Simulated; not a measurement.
# AlClO (Pmmn): the host for defect calculations, part 2 of 3

Aim: the runs on the perfect crystal AlClO (Pmmn) that a defect calculation needs first.

Plane-wave PAW DFT, PBEsol; single point of the host's primitive cell on a dense mesh (the session's first sound run).

So far: The structure; Primitive cell on a dense mesh; Self-consistent run.

### Step 4. Defect free supercell relaxed from its symmetric sites

This cell, the one that will hold the defects, is built from the relaxed host. Its coarser k-points can move the atoms a little, so it is relaxed from the symmetric sites, as the reference for the test of stability.

This step: plane-wave PAW DFT, PBEsol; relaxation of the defect-free supercell from its symmetric sites.

The input, pristine.symmetric/input.yaml:

```yaml
crystal:
  lattice:
    - [15.6942561156, 0.0, 0.0]
    - [6.2777024463, 14.5514682363, 0.0]
    - [0.0, 0.0, 16.574953989]
  atoms:
    - { symbol: Al, position: [0.0, 0.25, 0.4503539828] }
    - { symbol: Al, position: [0.1, 0.0, 0.4503539828] }
    - { symbol: Al, position: [0.05, 0.375, 0.0496460172] }
    - { symbol: Al, position: [0.15, 0.125, 0.0496460172] }
    - { symbol: Cl, position: [0.0, 0.0, 0.3491807591] }
    - { symbol: Cl, position: [0.1, 0.25, 0.3491807591] }
    - { symbol: Cl, position: [0.05, 0.125, 0.1508192409] }
    - { symbol: Cl, position: [0.15, 0.375, 0.1508192409] }
    - { symbol: O, position: [0.05, 0.125, 0.4766156332] }
    - { symbol: O, position: [0.15, 0.375, 0.4766156332] }
    - { symbol: O, position: [0.0, 0.0, 0.0233843668] }
    - { symbol: O, position: [0.1, 0.25, 0.0233843668] }
    - { symbol: Al, position: [0.0, 0.25, 0.9503539828] }
    - { symbol: Al, position: [0.1, 0.0, 0.9503539828] }
    - { symbol: Al, position: [0.05, 0.375, 0.5496460172] }
    - { symbol: Al, position: [0.15, 0.125, 0.5496460172] }
    - { symbol: Cl, position: [0.0, 0.0, 0.8491807591] }
    - { symbol: Cl, position: [0.1, 0.25, 0.8491807591] }
    - { symbol: Cl, position: [0.05, 0.125, 0.6508192409] }
    - { symbol: Cl, position: [0.15, 0.375, 0.6508192409] }
    - { symbol: O, position: [0.05, 0.125, 0.9766156332] }
    - { symbol: O, position: [0.15, 0.375, 0.9766156332] }
    - { symbol: O, position: [0.0, 0.0, 0.5233843668] }
    - { symbol: O, position: [0.1, 0.25, 0.5233843668] }
    - { symbol: Al, position: [0.0, 0.75, 0.4503539828] }
    - { symbol: Al, position: [0.1, 0.5, 0.4503539828] }
    - { symbol: Al, position: [0.05, 0.875, 0.0496460172] }
    - { symbol: Al, position: [0.15, 0.625, 0.0496460172] }
    - { symbol: Cl, position: [0.0, 0.5, 0.3491807591] }
    - { symbol: Cl, position: [0.1, 0.75, 0.3491807591] }
[... 204 atom lines left out ...]
    - { symbol: Cl, position: [0.85, 0.625, 0.6508192409] }
    - { symbol: Cl, position: [0.95, 0.875, 0.6508192409] }
    - { symbol: O, position: [0.85, 0.625, 0.9766156332] }
    - { symbol: O, position: [0.95, 0.875, 0.9766156332] }
    - { symbol: O, position: [0.8, 0.5, 0.5233843668] }
    - { symbol: O, position: [0.9, 0.75, 0.5233843668] }
basis:
  ecutwfc: 420
  xc_grid: 2
hamiltonian:
  xc: pbesol
kpoints:
  mp_grid: { grid: [1, 1, 1] }
scf:
  occupations: { method: fermi_dirac, width: 0.01 }
  max_iter: 80
output:
  forces: true
relax:
  f_tol: 0.01
  max_steps: 60
  escape_saddle: false
checkpoint:
  write: "../pristine.symmetric.run"
  compress: false
  write_wavefunctions: false
  write_every: 100000
```

Launch:

```console
dft run input.yaml --threads 4 --pin off --max-ram 15073MiB --backend cpu --events-out ev --progress --plain --runs-dir out
```

Numbers of over 12 decimals in the logs are rounded to 6 here.

Output:

```text
[... repeated set-up lines and file paths are left out, and long positions are rounded to six places ...]
[...]
Crystal: 240 atoms, lattice volume = 3785.296 Å³
Basis set: ecut = 420 eV, 73975 PW (Γ), exchange–correlation on 216×216×240 points (8 copies of the dense FFT grid, shifted against one another)
Bands: 880, of which v1, the nominal top of the filled ones, is band 640 counted from 1 (639 counted from 0)
Symmetry: 160 space group operations
[...]
k-points: 1
[...]
SCF iter   1: F=—  HF=-172068.595408 eV  |F-HF|=—  |Δ(HF+E_count)|=         —  Δρ=9.23e-3  dr2=2.78e0  ethr=1.77e-3  ⟨swp⟩=9.0  Hψ=4830  notcnv=0  defer=36
[...]
SCF iter   7: F=-172067.773734 eV  HF=-172067.773734 eV  |F-HF|=2.96e-7  |Δ(HF+E_count)|=   6.80e-6  Δρ=1.78e-6  dr2=1.36e-7  ethr=1.95e-10  ⟨swp⟩=4.0  Hψ=2443  notcnv=0
SCF 1 converged in 7 iterations: F = -172067.773734 eV  dr2 = 1.36e-7
[...]
relax step   1: F+E_penalty+E_count = -172067.77373399 eV  Δ(F+E_penalty+E_count) = +0.000e0 eV  max|allowed force component| = 1.712e-3 eV/Å  Δτ_max = 0.0000 Å  (7 SCF iters, dr2 threshold 2.50e-6 eV, accepted)
[...]
iter 1 solved again at ethr=1.10e-11 eV; its pass at ethr=3.10e-3 eV (dr2=1.40e-7 eV) is discarded
[...]
SCF iter   3: F=-172067.773734 eV  HF=-172067.773734 eV  |F-HF|=2.08e-8  |Δ(HF+E_count)|=   1.48e-7  Δρ=6.92e-7  dr2=1.73e-8  ethr=4.16e-12  ⟨swp⟩=2.0  Hψ=2692  notcnv=0
SCF 2 converged in 3 iterations: F = -172067.773734 eV  dr2 = 1.73e-8
relax step   2: F+E_penalty+E_count = -172067.77373405 eV  Δ(F+E_penalty+E_count) = -5.527e-8 eV  max|allowed force component| = 1.707e-3 eV/Å  Δτ_max = 0.0000 Å  (3 SCF iters, accepted)
SCF converged after 3 iterations
Free energy (F): -172067.773734 eV
[...]
Internal energy: -172067.773734 eV  (E = F + TS)
E sigma→0 (E₀):  -172067.773734 eV
Fermi energy:    5.887726 eV
[...]
--- Forces (eV/Å), atoms counted from 1 ---
  atom   1  Al     0.00000000     0.00000000    -0.00170656
  atom   2  Al     0.00000000     0.00000000    -0.00170656
  atom   3  Al    -0.00000000    -0.00000000     0.00170656
  atom   4  Al    -0.00000000    -0.00000000     0.00170656
  atom   5  Cl    -0.00000000    -0.00000000     0.00116234
  atom   6  Cl    -0.00000000    -0.00000000     0.00116234
  atom   7  Cl     0.00000000    -0.00000000    -0.00116234
  atom   8  Cl     0.00000000     0.00000000    -0.00116234
  atom   9  O      0.00000000     0.00000000    -0.00150080
  atom  10  O      0.00000000     0.00000000    -0.00150080
  atom  11  O     -0.00000000    -0.00000000     0.00150080
  atom  12  O     -0.00000000    -0.00000000     0.00150080
  atom  13  Al     0.00000000     0.00000000    -0.00170656
  atom  14  Al     0.00000000    -0.00000000    -0.00170656
  atom  15  Al    -0.00000000     0.00000000     0.00170656
  atom  16  Al    -0.00000000     0.00000000     0.00170656
  atom  17  Cl    -0.00000000    -0.00000000     0.00116234
  atom  18  Cl    -0.00000000    -0.00000000     0.00116234
  atom  19  Cl     0.00000000     0.00000000    -0.00116234
  atom  20  Cl     0.00000000    -0.00000000    -0.00116234
  atom  21  O      0.00000000     0.00000000    -0.00150080
  atom  22  O      0.00000000     0.00000000    -0.00150080
  atom  23  O     -0.00000000    -0.00000000     0.00150080
  atom  24  O     -0.00000000    -0.00000000     0.00150080
  atom  25  Al     0.00000000    -0.00000000    -0.00170656
  atom  26  Al     0.00000000    -0.00000000    -0.00170656
  atom  27  Al    -0.00000000     0.00000000     0.00170656
  atom  28  Al    -0.00000000     0.00000000     0.00170656
  atom  29  Cl    -0.00000000    -0.00000000     0.00116234
  atom  30  Cl    -0.00000000    -0.00000000     0.00116234
  atom  31  Cl     0.00000000     0.00000000    -0.00116234
  atom  32  Cl     0.00000000     0.00000000    -0.00116234
  atom  33  O      0.00000000    -0.00000000    -0.00150080
  atom  34  O      0.00000000    -0.00000000    -0.00150080
  atom  35  O     -0.00000000    -0.00000000     0.00150080
  atom  36  O     -0.00000000    -0.00000000     0.00150080
  atom  37  Al     0.00000000     0.00000000    -0.00170656
  atom  38  Al     0.00000000     0.00000000    -0.00170656
  atom  39  Al    -0.00000000    -0.00000000     0.00170656
  atom  40  Al    -0.00000000    -0.00000000     0.00170656
[...]
atom 229  Al     0.00000000     0.00000000    -0.00170656
  atom 230  Al     0.00000000     0.00000000    -0.00170656
  atom 231  Al    -0.00000000     0.00000000     0.00170656
  atom 232  Al    -0.00000000     0.00000000     0.00170656
  atom 233  Cl    -0.00000000    -0.00000000     0.00116234
  atom 234  Cl    -0.00000000    -0.00000000     0.00116234
  atom 235  Cl     0.00000000     0.00000000    -0.00116234
  atom 236  Cl     0.00000000     0.00000000    -0.00116234
  atom 237  O      0.00000000     0.00000000    -0.00150080
  atom 238  O      0.00000000     0.00000000    -0.00150080
  atom 239  O     -0.00000000    -0.00000000     0.00150080
  atom 240  O     -0.00000000    -0.00000000     0.00150080
  max |Σ_I F_I| component: 3.95e-17 eV/Å
--- Relaxed structure (2 steps of the walk, 2 accepted, 0 SCFs on fresh bases) ---
  F+E_penalty+E_count = -172067.77373405 eV   max|allowed force component| = 1.707e-3 eV/Å
  atoms:
    - { symbol: Al, position: [0.0, 0.25, 0.4503539828] }
    - { symbol: Al, position: [0.100000, 0.0, 0.4503539828] }
    - { symbol: Al, position: [0.050000, 0.375000, 0.0496460172] }
    - { symbol: Al, position: [0.150000, 0.125, 0.0496460172] }
    - { symbol: Cl, position: [0.0, 0.0, 0.3491807591] }
    - { symbol: Cl, position: [0.100000, 0.25, 0.3491807591] }
    - { symbol: Cl, position: [0.050000, 0.125, 0.1508192409] }
    - { symbol: Cl, position: [0.150000, 0.375000, 0.1508192409] }
    - { symbol: O, position: [0.050000, 0.125, 0.4766156332] }
    - { symbol: O, position: [0.150000, 0.375000, 0.4766156332] }
    - { symbol: O, position: [0.0, 0.0, 0.0233843668] }
    - { symbol: O, position: [0.100000, 0.25, 0.0233843668] }
    - { symbol: Al, position: [0.0, 0.25, 0.9503539828] }
    - { symbol: Al, position: [0.100000, 0.0, 0.9503539828] }
    - { symbol: Al, position: [0.050000, 0.375000, 0.5496460172] }
    - { symbol: Al, position: [0.150000, 0.125, 0.5496460172] }
    - { symbol: Cl, position: [0.0, 0.0, 0.8491807591] }
    - { symbol: Cl, position: [0.100000, 0.25, 0.8491807591] }
    - { symbol: Cl, position: [0.050000, 0.125, 0.650819] }
[...]
- { symbol: Al, position: [0.050000, 0.875, 0.0496460172] }
    - { symbol: Al, position: [0.150000, 0.625, 0.0496460172] }
    - { symbol: Cl, position: [0.0, 0.5, 0.3491807591] }
    - { symbol: Cl, position: [0.100000, 0.750000, 0.3491807591] }
    - { symbol: Cl, position: [0.050000, 0.625, 0.1508192409] }
    - { symbol: Cl, position: [0.150000, 0.875, 0.1508192409] }
    - { symbol: O, position: [0.050000, 0.625, 0.4766156332] }
    - { symbol: O, position: [0.150000, 0.875, 0.4766156332] }
    - { symbol: O, position: [0.0, 0.5, 0.0233843668] }
    - { symbol: O, position: [0.100000, 0.750000, 0.0233843668] }
    - { symbol: Al, position: [-5.551115123125783e-17, 0.750000, 0.9503539828] }
    - { symbol: Al, position: [0.1, 0.5, 0.9503539828] }
    - { symbol: Al, position: [0.050000, 0.875, 0.5496460172] }
    - { symbol: Al, position: [0.150000, 0.625, 0.5496460172] }
    - { symbol: Cl, position: [0.0, 0.5, 0.8491807591] }
    - { symbol: Cl, position: [0.100000, 0.750000, 0.8491807591] }
    - { symbol: Cl, position: [0.050000, 0.625, 0.650819] }
    - { symbol: Cl, position: [0.150000, 0.875, 0.650819] }
    - { symbol: O, position: [0.050000, 0.625, 0.976616] }
    - { symbol: O, position: [0.150000, 0.875, 0.976616] }
    - { symbol: O, position: [0.0, 0.5, 0.5233843668] }
    - { symbol: O, position: [0.100000, 0.750000, 0.5233843668] }
    - { symbol: Al, position: [0.200000, 0.25, 0.4503539828] }
    - { symbol: Al, position: [0.300000, 0.0, 0.4503539828] }
    - { symbol: Al, position: [0.25, 0.375000, 0.0496460172] }
    - { symbol: Al, position: [0.350000, 0.125, 0.0496460172] }
    - { symbol: Cl, position: [0.200000, 0.0, 0.3491807591] }
    - { symbol: Cl, position: [0.300000, 0.25, 0.3491807591] }
    - { symbol: Cl, position: [0.25, 0.125, 0.1508192409] }
    - { symbol: Cl, position: [0.350000, 0.375000, 0.1508192409] }
    - { symbol: O, position: [0.25, 0.125, 0.4766156332] }
    - { symbol: O, position: [0.350000, 0.375000, 0.4766156332] }
    - { symbol: O, position: [0.200000, 0.0, 0.0233843668] }
    - { symbol: O, position: [0.300000, 0.25, 0.0233843668] }
    - { symbol: Al, position: [0.200000, 0.25, 0.9503539828] }
    - { symbol: Al, position: [0.300000, 0.0, 0.9503539828] }
    - { symbol: Al, position: [0.25, 0.375000, 0.5496460172] }
    - { symbol: Al, position: [0.350000, 0.125, 0.5496460172] }
    - { symbol: Cl, position: [0.200000, 0.0, 0.8491807591] }
    - { symbol: Cl, position: [0.300000, 0.25, 0.8491807591] }
    - { symbol: Cl, position: [0.25, 0.125, 0.650819] }
    - { symbol: Cl, position: [0.350000, 0.375000, 0.650819] }
    - { symbol: O, position: [0.25, 0.125, 0.976616] }
    - { symbol: O, position: [0.350000, 0.375000, 0.976616] }
    - { symbol: O, position: [0.200000, 0.0, 0.5233843668] }
    - { symbol: O, position: [0.300000, 0.25, 0.5233843668] }
    - { symbol: Al, position: [0.200000, 0.750000, 0.4503539828] }
    - { symbol: Al, position: [0.300000, 0.5, 0.4503539828] }
    - { symbol: Al, position: [0.25, 0.875, 0.0496460172] }
    - { symbol: Al, position: [0.350000, 0.625, 0.0496460172] }
    - { symbol: Cl, position: [0.200000, 0.5, 0.3491807591] }
    - { symbol: Cl, position: [0.300000, 0.750000, 0.3491807591] }
    - { symbol: Cl, position: [0.250000, 0.625, 0.1508192409] }
    - { symbol: Cl, position: [0.35, 0.875, 0.1508192409] }
    - { symbol: O, position: [0.250000, 0.625, 0.4766156332] }
    - { symbol: O, position: [0.35, 0.875, 0.4766156332] }
    - { symbol: O, position: [0.200000, 0.5, 0.0233843668] }
    - { symbol: O, position: [0.300000, 0.750000, 0.0233843668] }
    - { symbol: Al, position: [0.200000, 0.750000, 0.9503539828] }
    - { symbol: Al, position: [0.300000, 0.5, 0.9503539828] }
    - { symbol: Al, position: [0.25, 0.875, 0.5496460172] }
    - { symbol: Al, position: [0.350000, 0.625, 0.5496460172] }
    - { symbol: Cl, position: [0.200000, 0.5, 0.8491807591] }
    - { symbol: Cl, position: [0.300000, 0.750000, 0.8491807591] }
    - { symbol: Cl, position: [0.250000, 0.625, 0.650819] }
    - { symbol: Cl, position: [0.35, 0.875, 0.650819] }
    - { symbol: O, position: [0.250000, 0.625, 0.976616] }
    - { symbol: O, position: [0.35, 0.875, 0.976616] }
    - { symbol: O, position: [0.200000, 0.5, 0.5233843668] }
    - { symbol: O, position: [0.300000, 0.750000, 0.5233843668] }
    - { symbol: Al, position: [0.4, 0.25, 0.4503539828] }
    - { symbol: Al, position: [0.500000, 0.0, 0.4503539828] }
    - { symbol: Al, position: [0.450000, 0.375000, 0.0496460172] }
    - { symbol: Al, position: [0.550000, 0.125, 0.0496460172] }
    - { symbol: Cl, position: [0.400000, 0.0, 0.3491807591] }
    - { symbol: Cl, position: [0.5, 0.25, 0.3491807591] }
    - { symbol: Cl, position: [0.450000, 0.125, 0.1508192409] }
    - { symbol: Cl, position: [0.55, 0.375000, 0.1508192409] }
    - { symbol: O, position: [0.450000, 0.125, 0.4766156332] }
    - { symbol: O, position: [0.55, 0.375000, 0.4766156332] }
    - { symbol: O, position: [0.400000, 0.0, 0.0233843668] }
    - { symbol: O, position: [0.5, 0.25, 0.0233843668] }
    - { symbol: Al, position: [0.4, 0.25, 0.9503539828] }
    - { symbol: Al, position: [0.500000, 0.0, 0.9503539828] }
    - { symbol: Al, position: [0.450000, 0.375000, 0.5496460172] }
    - { symbol: Al, position: [0.550000, 0.125, 0.5496460172] }
    - { symbol: Cl, position: [0.400000, 0.0, 0.8491807591] }
    - { symbol: Cl, position: [0.5, 0.25, 0.8491807591] }
    - { symbol: Cl, position: [0.450000, 0.125, 0.650819] }
    - { symbol: Cl, position: [0.55, 0.375000, 0.650819] }
    - { symbol: O, position: [0.450000, 0.125, 0.976616] }
    - { symbol: O, position: [0.55, 0.375000, 0.976616] }
    - { symbol: O, position: [0.400000, 0.0, 0.5233843668] }
    - { symbol: O, position: [0.5, 0.25, 0.5233843668] }
[...]
- { symbol: Al, position: [0.800000, 0.25, 0.9503539828] }
    - { symbol: Al, position: [0.900000, 0.0, 0.9503539828] }
    - { symbol: Al, position: [0.850000, 0.375000, 0.5496460172] }
    - { symbol: Al, position: [0.95, 0.125, 0.5496460172] }
    - { symbol: Cl, position: [0.800000, 0.0, 0.8491807591] }
    - { symbol: Cl, position: [0.900000, 0.25, 0.8491807591] }
    - { symbol: Cl, position: [0.850000, 0.125, 0.650819] }
    - { symbol: Cl, position: [0.95, 0.375000, 0.650819] }
    - { symbol: O, position: [0.850000, 0.125, 0.976616] }
    - { symbol: O, position: [0.95, 0.375000, 0.976616] }
    - { symbol: O, position: [0.800000, 0.0, 0.5233843668] }
    - { symbol: O, position: [0.900000, 0.25, 0.5233843668] }
    - { symbol: Al, position: [0.800000, 0.750000, 0.4503539828] }
    - { symbol: Al, position: [0.900000, 0.5, 0.4503539828] }
    - { symbol: Al, position: [0.850000, 0.875, 0.0496460172] }
    - { symbol: Al, position: [0.95, 0.625, 0.0496460172] }
    - { symbol: Cl, position: [0.8, 0.5, 0.3491807591] }
    - { symbol: Cl, position: [0.900000, 0.750000, 0.3491807591] }
    - { symbol: Cl, position: [0.850000, 0.625, 0.1508192409] }
    - { symbol: Cl, position: [0.95, 0.875, 0.1508192409] }
    - { symbol: O, position: [0.850000, 0.625, 0.4766156332] }
    - { symbol: O, position: [0.95, 0.875, 0.4766156332] }
    - { symbol: O, position: [0.8, 0.5, 0.0233843668] }
    - { symbol: O, position: [0.900000, 0.750000, 0.0233843668] }
    - { symbol: Al, position: [0.800000, 0.750000, 0.9503539828] }
    - { symbol: Al, position: [0.900000, 0.5, 0.9503539828] }
    - { symbol: Al, position: [0.850000, 0.875, 0.5496460172] }
    - { symbol: Al, position: [0.95, 0.625, 0.5496460172] }
    - { symbol: Cl, position: [0.8, 0.5, 0.8491807591] }
    - { symbol: Cl, position: [0.900000, 0.750000, 0.8491807591] }
    - { symbol: Cl, position: [0.850000, 0.625, 0.650819] }
    - { symbol: Cl, position: [0.95, 0.875, 0.650819] }
    - { symbol: O, position: [0.850000, 0.625, 0.976616] }
    - { symbol: O, position: [0.95, 0.875, 0.976616] }
    - { symbol: O, position: [0.8, 0.5, 0.5233843668] }
    - { symbol: O, position: [0.900000, 0.750000, 0.5233843668] }
```

It took 2.4 min on 4 threads of Arm Neoverse V2, shared host; peak memory 6.6 GiB.

No atom moved by 0.005 Å in the relaxation.

[end of part 2 of 3]

[Logs are printed without paths, hosts, clocks, repeated set-up lines and the standing remarks that a program may print on its own settings, such as how far it seeks lower states.]

[Hosts, paths, dates, database ids (printed as entryN), source tags and the programs' standing remarks are cut or masked in the printed files.]

[Runs of the host that timed out are not shown.]

[For some hosts the program warned that the k-mesh of the response run may be too coarse for force constants and the static dielectric constant; such warnings are not always shown.]
